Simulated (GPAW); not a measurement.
**How little is enough? Convergence of the optics of BaTiO3**

Aim: the local-field cutoff that the static response and the spectrum of BaTiO3 need.

Method: DFT, PBE, plane-wave PAW (GPAW data sets), scalar-relativistic, RPA, optical limit, in GPAW 26.7.0.

This is a report of a sequence of runs, with most program output left out.

## 1. Starting point

The structure is cubic, space group Pm-3m (No. 221). The conventional cell has a = 4.006 Å, b = 4.006 Å, c = 4.006 Å, α = 90.00°, β = 90.00°, γ = 90.00°. Nearest to Ba lie 12 O at 2.83 Å. Nearest to Ti lie 6 O at 2.00 Å. O has 2 Ti at 2.00 Å and 4 Ba at 2.83 Å nearest. Farther neighbours and most contacts between anions are not listed.

## 2. Ground state

First the ground state: is it a metal or has it a gap?

File gs.py:

```python
from ase import Atoms
from ase.dft.bandgap import bandgap
from gpaw import GPAW, PW, FermiDirac

atoms = Atoms(['Ba', 'Ti', 'O', 'O', 'O'],
              cell=[[4.006000000000, 0.000000000000, 0.000000000000],
                    [0.000000000000, 4.006000000000, 0.000000000000],
                    [0.000000000000, 0.000000000000, 4.006000000000]],
              scaled_positions=[[0.500000000000, 0.500000000000, 0.500000000000],
                                [0.000000000000, 0.000000000000, 0.000000000000],
                                [0.000000000000, 0.000000000000, 0.500000000000],
                                [0.000000000000, 0.500000000000, 0.000000000000],
                                [0.500000000000, 0.000000000000, 0.000000000000]],
              pbc=[True, True, True])
atoms.calc = GPAW(mode=PW(550), xc='PBE', kpts={'size': (6, 6, 6), 'gamma': True},
                  occupations=FermiDirac(0.05), maxiter=150, txt='gs.txt')
print('energy (eV)', atoms.get_potential_energy())
print('Fermi level (eV)', atoms.calc.get_fermi_level())
print('valence electrons', atoms.calc.get_number_of_electrons())
print('gap (eV)', bandgap(atoms.calc, output=None)[0])
print('direct gap (eV)', bandgap(atoms.calc, direct=True, output=None)[0])
atoms.calc.write('gs.gpw')
```

Run with:

```bash
> OMP_NUM_THREADS=1 python gs.py
```

The job ended after 24 s (1 thread of Arm Neoverse V1, shared host; peak memory 0.17 GiB).

There is a gap, 1.78 eV on this mesh (points off the mesh can give less), so no carriers' term is needed.

## 3. Bands for the response

At the fixed density, many empty bands are solved on the mesh of the response, since the spectrum sums over them.

File nscf.py:

```python
from ase.dft.bandgap import bandgap
from gpaw import GPAW, FermiDirac

calc = GPAW('gs.gpw').fixed_density(kpts={'size': (8, 8, 8), 'gamma': True}, nbands=62, convergence={'bands': 56},
                                    occupations=FermiDirac(0.001), txt='nscf.txt')
print('gap (eV)', bandgap(calc, output=None)[0])
print('direct gap (eV)', bandgap(calc, direct=True, output=None)[0])
print('top band over the Fermi level (eV)', min(calc.get_eigenvalues(kpt=k)[55] for k in range(len(calc.get_ibz_k_points()))) - calc.get_fermi_level())
calc.write('full.gpw', mode='all')
```

Run with:

```bash
> OMP_NUM_THREADS=1 python nscf.py
```

Wall time 1.7 min (1 thread); peak memory 0.26 GiB.

## 4. Dielectric function, RPA

Transitions between filled and empty bands, summed over the zone, give the optical response, so mesh, band count and broadening shape it.

The induced potential is part of this response.

File df.py:

```python
from gpaw.response.df import DielectricFunction

df = DielectricFunction('full.gpw', frequencies={'type': 'nonlinear', 'domega0': 0.03, 'omega2': 8},
                        ecut=70,
                        eta=0.12,
                        nbands=56,
                        txt='df.txt')
for direction in ['x']:
    df.get_dielectric_function(xc='RPA', direction=direction, filename=f'df_{direction}.csv')
```

Run with:

```bash
> OMP_NUM_THREADS=1 python df.py
```

Run time: 22 s. Hardware: 1 thread; peak memory 0.46 GiB.

The Im ε, E ∥ x has structure finer than the step of the table below, so its rows give means over 0.25 eV, whole bins alone (the curve runs from 0 to 14.0 eV). Peaks (eV: height): 3.343: 5.36, 3.980: 7.46, 7.210: 4.71, 8.392: 4.65.

Values under the direct gap are tails of Lorentzian lines. Im ε, E ∥ x against photon energy; means over each step:

```csv
photon energy (eV),"Im ε, E ∥ x"
0.25,0.0143
0.50,0.0296
0.75,0.0473
1.00,0.0697
1.25,0.101
1.50,0.156
1.75,0.315
2.00,0.706
2.25,1.02
2.50,1.80
2.75,2.60
3.00,3.36
3.25,4.74
3.50,4.52
3.75,5.77
4.00,7.31
4.25,7.04
4.50,5.64
4.75,4.10
5.00,3.86
5.25,2.92
5.50,2.64
5.75,2.95
6.00,2.97
6.25,2.97
6.50,3.03
6.75,4.25
7.00,4.38
7.25,4.57
7.50,3.88
7.75,3.76
8.00,3.30
8.25,4.05
8.50,4.52
8.75,4.44
9.00,4.57
9.25,4.12
9.50,3.71
9.75,3.92
10.00,3.77
10.25,3.41
10.50,3.77
10.75,2.82
11.00,2.53
11.25,2.61
11.50,2.34
11.75,2.19
12.00,1.78
12.25,1.48
12.50,1.25
12.75,1.01
13.00,0.871
13.25,0.818
13.50,0.700
13.75,0.705
```

## 5. Local-field cutoff

This series holds local fields. The dielectric matrix grows with this cutoff, and its cost grows faster.

Edit df.py of step 4 so:

```diff
@@ -3,3 +3,3 @@
 df = DielectricFunction('full.gpw', frequencies={'type': 'nonlinear', 'domega0': 0.03, 'omega2': 8},
-                        ecut=70,
+                        ecut=15,
                         eta=0.12,
```

The other runs of the series differ from it in this setting alone.

```csv
local-field cutoff,"electronic dielectric constant ε∞, mean over x, y and z (by symmetry where fewer were run)",against the last (%),main peak (eV),curve against the last (%),time,memory (GiB)
15 eV,6.321,+5.85,3.99,6.1,2 min,0.3
25 eV,6.313,+5.72,3.99,6.5,2 min,0.31
35 eV,6.173,+3.36,4.00,4.9,2 min,0.31
70 eV,6.073,+1.70,4.00,3.7,2.1 min,0.46
90 eV,6.063,+1.53,4.00,3.1,2.1 min,0.65
110 eV,5.986,+0.25,4.00,0.7,2.2 min,0.99
140 eV,5.972,+0.00,4.00,0.0,2.4 min,1.8
```

The curve's departure is the area between Im ε of a run and of the last, over the area under the last, as far as both reach. Times are for 1 thread of Arm Neoverse V1, shared host, the bands' step included.

The Im ε has structure finer than the step of the table below, so its rows give means over 0.25 eV, whole bins alone (the curve runs from 0 to 14.0 eV). Peaks (eV: height): 15 eV 3.343: 5.62, 3.980: 7.68, 7.210: 4.64, 9.088: 4.95; 70 eV 3.343: 5.36, 3.980: 7.46, 7.210: 4.71, 8.392: 4.65; 140 eV 3.343: 5.34, 3.980: 7.34, 7.210: 4.54, 9.088: 4.64.

The runs together. Table of Im ε by photon energy; means over each step:

```csv
photon energy (eV),15 eV,70 eV,140 eV
0.25,0.0149,0.0143,0.0141
0.50,0.0308,0.0296,0.0292
0.75,0.0493,0.0473,0.0467
1.00,0.0727,0.0697,0.0689
1.25,0.106,0.101,0.100
1.50,0.164,0.156,0.155
1.75,0.330,0.315,0.314
2.00,0.742,0.706,0.707
2.25,1.09,1.02,1.03
2.50,1.92,1.80,1.80
2.75,2.76,2.60,2.61
3.00,3.58,3.36,3.36
3.25,5.02,4.74,4.73
3.50,4.74,4.52,4.49
3.75,6.13,5.77,5.69
4.00,7.52,7.31,7.18
4.25,7.02,7.04,6.84
4.50,5.47,5.64,5.40
4.75,3.98,4.10,3.85
5.00,3.72,3.86,3.57
5.25,2.81,2.92,2.73
5.50,2.55,2.64,2.44
5.75,2.89,2.95,2.67
6.00,2.93,2.97,2.71
6.25,2.94,2.97,2.69
6.50,3.04,3.03,2.71
6.75,4.26,4.25,3.79
7.00,4.34,4.38,4.02
7.25,4.51,4.57,4.46
7.50,3.85,3.88,3.88
7.75,3.77,3.76,3.74
8.00,3.34,3.30,3.26
8.25,4.22,4.05,3.84
8.50,4.71,4.52,4.36
8.75,4.64,4.44,4.31
9.00,4.83,4.57,4.53
9.25,4.38,4.12,4.24
9.50,4.06,3.71,3.84
9.75,4.38,3.92,4.03
10.00,4.19,3.77,3.87
10.25,3.87,3.41,3.49
10.50,4.18,3.77,3.91
10.75,3.08,2.82,2.97
11.00,2.83,2.53,2.61
11.25,2.89,2.61,2.67
11.50,2.55,2.34,2.42
11.75,2.34,2.19,2.26
12.00,1.90,1.78,1.83
12.25,1.58,1.48,1.51
12.50,1.36,1.25,1.27
12.75,1.11,1.01,1.03
13.00,0.974,0.871,0.886
13.25,0.937,0.818,0.832
13.50,0.808,0.700,0.708
13.75,0.822,0.705,0.711
```

From 110 eV on, the result stays within 1 % of the last run, at 91 % of its time. The whole curve is within 5 % from 35 eV on.

## 6. Results

```json
{"local-field cutoff": "110 eV (5.986, 2.2 min)"}
```

Settings that hold the static response within 1 %: local-field cutoff: 110 eV. The cheapest run is off by 5.9 %. For the whole curve within 5 %: local-field cutoff: 35 eV. The other settings weren't varied here. Convergence concerns the numerics only. Excitons and phonon-assisted transitions are missing; PBE gaps are as a rule too small, which pulls the onset down and ε∞ up. Spin-orbit coupling is left out although heavy atoms are present. The sum runs over mesh points, so small or evenly spaced maxima can still be ripples of the mesh. In this version of GPAW the matrix elements of the optical limit are incomplete, which can lower ε − 1 by up to a tenth where first-row anions or d states rule, and shift it by more in d metals.

[Machine, clock and banner lines and Python warnings are left out of the logs.]

[Logs are printed without paths, hosts, clocks, repeated set-up lines and the standing remarks that a program may print on its own settings, such as how far it seeks lower states.]

[Hosts, paths, dates, database ids (printed as entryN), source tags and the programs' standing remarks are cut or masked in the printed files.]
